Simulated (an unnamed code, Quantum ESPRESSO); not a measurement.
# NaF (Villiaumite): vibrational entropy S against temperature, fitted and tested on a withheld row

System: NaF (Villiaumite), 1 Na and 1 F in the cell, space group Fm-3m. Cell as run: a = 3.199, b = 3.199, c = 3.199 Å, angles 60.0, 60.0, 60.0°, 2 atoms.

Method: DFT LDA, scalar-relativistic, plane waves, GBRV ultrasoft pseudopotentials (Quantum ESPRESSO 7.5). Settings shared by all rows: cutoff 45 Ry, 8×8×8 k-mesh, fixed occupations, 4×4×4 q-mesh, acoustic sum rule “simple”, DOS mesh 17×17×17. QE GBRV and the unnamed code, PAW differ by 7.4 cm⁻¹ in the root mean square and by 11.6 cm⁻¹ at most, 2.9 % of the highest mode compared (acoustic modes at Γ left out; ph.x's values are those before the sum rule); the two use different potentials, and the cell was not relaxed for the second set. These are harmonic frequencies at zero temperature: anharmonic shifts and linewidths and thermal expansion are left out.

Harmonic thermodynamic functions per atom, summed over the density of states scaled to three modes an atom; melting is ignored.

The table, with one value held back:

```
temperature (K)  vibrational entropy S (J/mol-atom/K)
              0                                  0.00
             50                                  0.79
            100                                  4.97
            200                                 15.60
            300                                 24.10
            400                                 30.66
            500                                     ?
            600                                 40.33
            700                                 44.08
            800                                 47.34
            900                                 50.24
           1000                                 52.84
```

**Question.** Choose a law, fit it, and give the withheld vibrational entropy S (temperature = 500 K).

**Law.** At high temperature the harmonic entropy is S = 3R [ln(T/θ₀) + 1] + b/T², with kθ₀ the geometric mean of ħω, so S − 3R ln T is a straight line in 1/T² (3R = 24.943 J/(mol K), T in K). Only rows from 300 K up are used. In symbols, S − 3R ln T = c0 + c1 (10⁴/T²), with vibrational entropy S in J/mol-atom/K.

**Fit.** Least squares on 7 rows: the means are 0.0371096 for 10⁴/T² and -119.116 for S − 3R ln T; the sums about the means are Sxx = 0.00829651 and Sxy = 0.106141. So c1 = Sxy/Sxx = 12.7935 and c0 = -119.116 − c1 × 0.0371096 = -119.591.

```
temperature (K)    10⁴/T²  S − 3R ln T  computed     fit  computed − fit
            300   0.11111    -118.1717     24.10  24.102          -0.002
            400    0.0625    -118.7875     30.66  30.656           0.004
            600  0.027778    -119.2312     40.33  40.326           0.004
            700  0.020408    -119.3262     44.08  44.076           0.004
            800  0.015625    -119.3969     47.34  47.346          -0.006
            900  0.012346    -119.4349     50.24  50.242          -0.002
           1000      0.01    -119.4629     52.84  52.840           0.000
```

The intercept is 3R (1 − ln θ₀), so θ₀ = exp(1 − c0/3R) = 328 K, or 228 cm⁻¹.

**Prediction.** At temperature = 500 K, 10⁴/T² = 0.04, the fit gives S − 3R ln T = -119.0793, so the law predicts 35.934 J/mol-atom/K. The computed value is 35.94 J/mol-atom/K, within one unit of its last digit of the prediction. The row lies between fitted rows, so this is an interpolation.

Measured cost of this study's runs, whether or not they are used above (LDA, NaF, 2 atoms, k-mesh 8×8×8, cutoff 45 Ry), on shared hosts:

| program | run | q-mesh | hardware | wall time |
| --- | --- | --- | --- | --- |
| Quantum ESPRESSO's pw.x | SCF | – | 2 MPI ranks of AMD EPYC 9R14 (Zen 4) | 2.2 s |
| Quantum ESPRESSO's ph.x | phonons by linear response | 4×4×4 | 2 MPI ranks of AMD EPYC 9R14 (Zen 4) | 5.7 min |
| Quantum ESPRESSO's matdyn.x | phonon density of states | 4×4×4 | 1 thread of AMD EPYC 9R14 (Zen 4) | 5.9 s |

Each time is that of one step. Some steps read the files of earlier runs, which need not all be listed here.

[Host names and launcher messages were left out of these logs when they were recorded.]

[Logs are printed without paths, hosts, clocks, repeated set-up lines and the standing remarks that a program may print on its own settings, such as how far it seeks lower states.]

[Hosts, paths, dates, database ids (printed as entryN), source tags and the programs' standing remarks are cut or masked in the printed files.]
